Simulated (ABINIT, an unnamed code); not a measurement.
# BAs (F-43m): elastic constants by linear response, part 3 of 4

Wanted: the second derivatives of the energy of BAs (F-43m) by strain, field and displacement.

ABINIT 10.8.3; DFT LDA, scalar-relativistic, plane waves, PseudoDojo norm-conserving pseudopotentials.

So far. Step 6 (Linear response at Γ): The acoustic modes at Γ come out as far as 1.3 cm⁻¹ from zero, where they should vanish, a small numerical error; the Born charges miss their sum rule by 2.7e-5 e, which is good. Step 7 (Zone-centre analysis): The rule moves no optical mode by more than 0.1 cm⁻¹. The relaxed cell has a = 4.732 Å (conventional setting).

### 8. Sum rules set otherwise (asr 0)

Without the rule the raw error of the acoustic modes shows.

Input file anaddb.abi:

```
ddb_filepath "gamma_DDB"
output_file "anaddb.abo"
outdata_prefix "anaddb"
asr 0
chneut 0
enunit 2
eivec 1
nph1l 1
qph1l 0.0 0.0 0.0 1.0
dieflag 3
nph2l 3
qph2l 
    1.0 0.0 0.0 0.0
    0.0 0.0 1.0 0.0
    1.0 1.0 1.0 0.0
elaflag 3
instrflag 1
piezoflag 3
```

Input file mrgddb.in:

```
gamma_DDB
merged
2
dfpt_gammao_DS2_DDB
gso_DDB
```

Started as:

```
$ mrgddb < mrgddb.in > mrgddb.log
$ OMP_NUM_THREADS=1 anaddb anaddb.abi > anaddb.log
```

anaddb.abo, the main output file:

```text
[banners, grids, parts of the stress and lines that vanish by symmetry left out]
-outvars_anaddb: echo values of input variables ----------------------

 Flags :
[...]
Dielectric Tensor and Effective Charges
[...]
Effective charge tensors after
[...]
Phonon wavevector (reduced coordinates) :  0.00000  0.00000  0.00000
 Phonon energies in Hartree :
[...]
Phonon energies in meV     :
-  1.596194E-01  1.596194E-01  1.596194E-01  8.684637E+01  8.684637E+01
-  8.684637E+01
 Phonon frequencies in cm-1    :
-  1.287417E+00  1.287417E+00  1.287418E+00  7.004632E+02  7.004632E+02
-  7.004632E+02
 Phonon frequencies in Thz     :
-  3.859580E-02  3.859580E-02  3.859581E-02  2.099936E+01  2.099936E+01
-  2.099936E+01
 Phonon energies in Kelvin  :
-  1.852306E+00  1.852306E+00  1.852307E+00  1.007810E+03  1.007810E+03
-  1.007810E+03
[...]
-  1  0.00000000E+00  3.26373432E-07 -2.52957960E-03
-     0.00000000E+00  0.00000000E+00  0.00000000E+00
-  2  0.00000000E+00  3.26372249E-07 -2.52957042E-03
-     0.00000000E+00  0.00000000E+00  0.00000000E+00
[...]
-  1  4.77828979E-07 -2.52957955E-03 -3.26369018E-07
-     0.00000000E+00  0.00000000E+00  0.00000000E+00
-  2  4.77827247E-07 -2.52957038E-03 -3.26367834E-07
-     0.00000000E+00  0.00000000E+00  0.00000000E+00
[...]
-  1  2.52957957E-03  4.77825964E-07  0.00000000E+00
-     0.00000000E+00  0.00000000E+00  0.00000000E+00
-  2  2.52957040E-03  4.77824232E-07  0.00000000E+00
-     0.00000000E+00  0.00000000E+00  0.00000000E+00
[...]
-  1  5.41617105E-07 -2.88441736E-07  6.65912758E-03
-     0.00000000E+00  0.00000000E+00  0.00000000E+00
-  2  0.00000000E+00  0.00000000E+00 -9.60899112E-04
-     0.00000000E+00  0.00000000E+00  0.00000000E+00
[...]
-  1  1.57129588E-06 -6.65912742E-03 -2.88569529E-07
-     0.00000000E+00  0.00000000E+00  0.00000000E+00
-  2 -2.26734928E-07  9.60899089E-04  0.00000000E+00
-     0.00000000E+00  0.00000000E+00  0.00000000E+00
[...]
-  1  6.65912740E-03  1.57131934E-06 -5.41549029E-07
-     0.00000000E+00  0.00000000E+00  0.00000000E+00
-  2 -9.60899086E-04 -2.26738314E-07  0.00000000E+00
-     0.00000000E+00  0.00000000E+00  0.00000000E+00
[...]
-     1          0.000000     0.000000    -0.000018     0.000018
-     2          0.000000    -0.000018    -0.000000     0.000018
-     3          0.000018     0.000000     0.000000     0.000018
-     4         -0.000050     0.000026    -0.609505     0.609505
-     5         -0.000144     0.609505     0.000026     0.609505
-     6         -0.609505    -0.000144     0.000050     0.609505
[...]
-   1     Real    0.0000E+00  0.0000E+00  0.0000E+00  0.0000E+00  0.0000E+00  0.0000E+00  0.0000E+00
[...]
-   2     Real    0.0000E+00  0.0000E+00  0.0000E+00  0.0000E+00  0.0000E+00  0.0000E+00  0.0000E+00
[...]
-   3     Real    0.0000E+00  0.0000E+00  0.0000E+00  0.0000E+00  0.0000E+00  0.0000E+00  0.0000E+00
[...]
-   4     Real    1.1125E-13  3.1552E-14  1.6817E-05 -5.9245E-14  1.3678E-09 -7.2842E-10  1.6817E-05
[...]
-   5     Real    9.3631E-13  1.6817E-05  3.1579E-14 -3.9681E-09 -1.7195E-13  7.2874E-10  1.6817E-05
[...]
-   6     Real    1.6817E-05  9.3634E-13  1.1122E-13  3.9681E-09 -1.3676E-09 -3.2271E-13  1.6817E-05
[...]
Phonon at Gamma, with non-analyticity in the
[...]
Phonon energies in Hartree :
[...]
Phonon energies in meV     :
-  1.596194E-01  1.596194E-01  1.596195E-01  8.684637E+01  8.684637E+01
-  8.736966E+01
 Phonon frequencies in cm-1    :
-  1.287417E+00  1.287417E+00  1.287418E+00  7.004632E+02  7.004632E+02
-  7.046838E+02
 Phonon frequencies in Thz     :
-  3.859580E-02  3.859580E-02  3.859582E-02  2.099936E+01  2.099936E+01
-  2.112589E+01
 Phonon energies in Kelvin  :
-  1.852306E+00  1.852306E+00  1.852307E+00  1.007810E+03  1.007810E+03
-  1.013883E+03
[...]
-  1  0.00000000E+00  3.26122699E-07 -2.52957960E-03
-     0.00000000E+00  0.00000000E+00  0.00000000E+00
-  2  0.00000000E+00  3.26121516E-07 -2.52957042E-03
-     0.00000000E+00  0.00000000E+00  0.00000000E+00
[...]
Phonon at Gamma, with non-analyticity in the
[...]
Phonon energies in Hartree :
[...]
Phonon energies in meV     :
-  1.596194E-01  1.596194E-01  1.596195E-01  8.684637E+01  8.684637E+01
-  8.736966E+01
 Phonon frequencies in cm-1    :
-  1.287417E+00  1.287418E+00  1.287418E+00  7.004632E+02  7.004632E+02
-  7.046838E+02
 Phonon frequencies in Thz     :
-  3.859580E-02  3.859581E-02  3.859582E-02  2.099936E+01  2.099936E+01
-  2.112589E+01
 Phonon energies in Kelvin  :
-  1.852306E+00  1.852307E+00  1.852307E+00  1.007810E+03  1.007810E+03
-  1.013883E+03
[...]
Phonon at Gamma, with non-analyticity in the
[...]
Phonon energies in Hartree :
[...]
Phonon energies in meV     :
-  1.596194E-01  1.596194E-01  1.596195E-01  8.684637E+01  8.684637E+01
-  8.736966E+01
 Phonon frequencies in cm-1    :
-  1.287417E+00  1.287417E+00  1.287418E+00  7.004632E+02  7.004632E+02
-  7.046838E+02
 Phonon frequencies in Thz     :
-  3.859580E-02  3.859580E-02  3.859582E-02  2.099936E+01  2.099936E+01
-  2.112589E+01
 Phonon energies in Kelvin  :
-  1.852306E+00  1.852306E+00  1.852307E+00  1.007810E+03  1.007810E+03
-  1.013883E+03
[...]
-  1  1.87599474E-03 -1.43574376E-03 -9.04464869E-04
-     0.00000000E+00  0.00000000E+00  0.00000000E+00
-  2  1.87598803E-03 -1.43573847E-03 -9.04461504E-04
-     0.00000000E+00  0.00000000E+00  0.00000000E+00
[...]
-  1  1.67913487E-03  1.37617822E-03  1.29823678E-03
-     0.00000000E+00  0.00000000E+00  0.00000000E+00
-  2  1.67912798E-03  1.37617242E-03  1.29823127E-03
-     0.00000000E+00  0.00000000E+00  0.00000000E+00
[...]
-  1  1.20540563E-03  3.98883704E-03 -5.19424267E-03
-     0.00000000E+00  0.00000000E+00  0.00000000E+00
-  2 -1.73937679E-04 -5.75581399E-04  7.49519078E-04
-     0.00000000E+00  0.00000000E+00  0.00000000E+00
[...]
-  1  5.30185354E-03 -3.69483867E-03 -1.60701488E-03
-     0.00000000E+00  0.00000000E+00  0.00000000E+00
-  2 -7.65047117E-04  5.33158008E-04  2.31889110E-04
-     0.00000000E+00  0.00000000E+00  0.00000000E+00
[...]
Direction                     Dielectric constant
[...]
Increase cutoff energy or k-points sampling.
[...]
increase cutoff energy or k-points sampling.
[...]
Elastic Tensor (clamped ion) (unit:10^2GP):
[...]
Elastic Tensor (relaxed ion) (unit:10^2GP):
[...]
Calculation of the tensor related to piezoelectric effetc
[...]
Proper piezoelectric constants (clamped ion) (unit:c/m^2)
[...]
Increase cutoff energy or k-points sampling.
[...]
Proper piezoelectric constants (relaxed ion) (unit:c/m^2)
[...]
0.00000000      0.14125929     -0.00000000
      0.00000000     -0.00000000      0.14125946
-
```

Zone-centre frequencies as printed; negative means imaginary. Modes:

| mode | frequency (cm⁻¹) |
| --- | --- |
| 1 | 1.29 |
| 2 | 1.29 |
| 3 | 1.29 |
| 4 | 700.5 |
| 5 | 700.5 |
| 6 | 700.5 |

[end of part 3 of 4]

[Host names and launcher messages were left out of these logs when they were recorded.]

[Logs are printed without paths, hosts, clocks, repeated set-up lines and the standing remarks that a program may print on its own settings, such as how far it seeks lower states.]

[Hosts, paths, dates, database ids (printed as entryN), source tags and the programs' standing remarks are cut or masked in the printed files.]
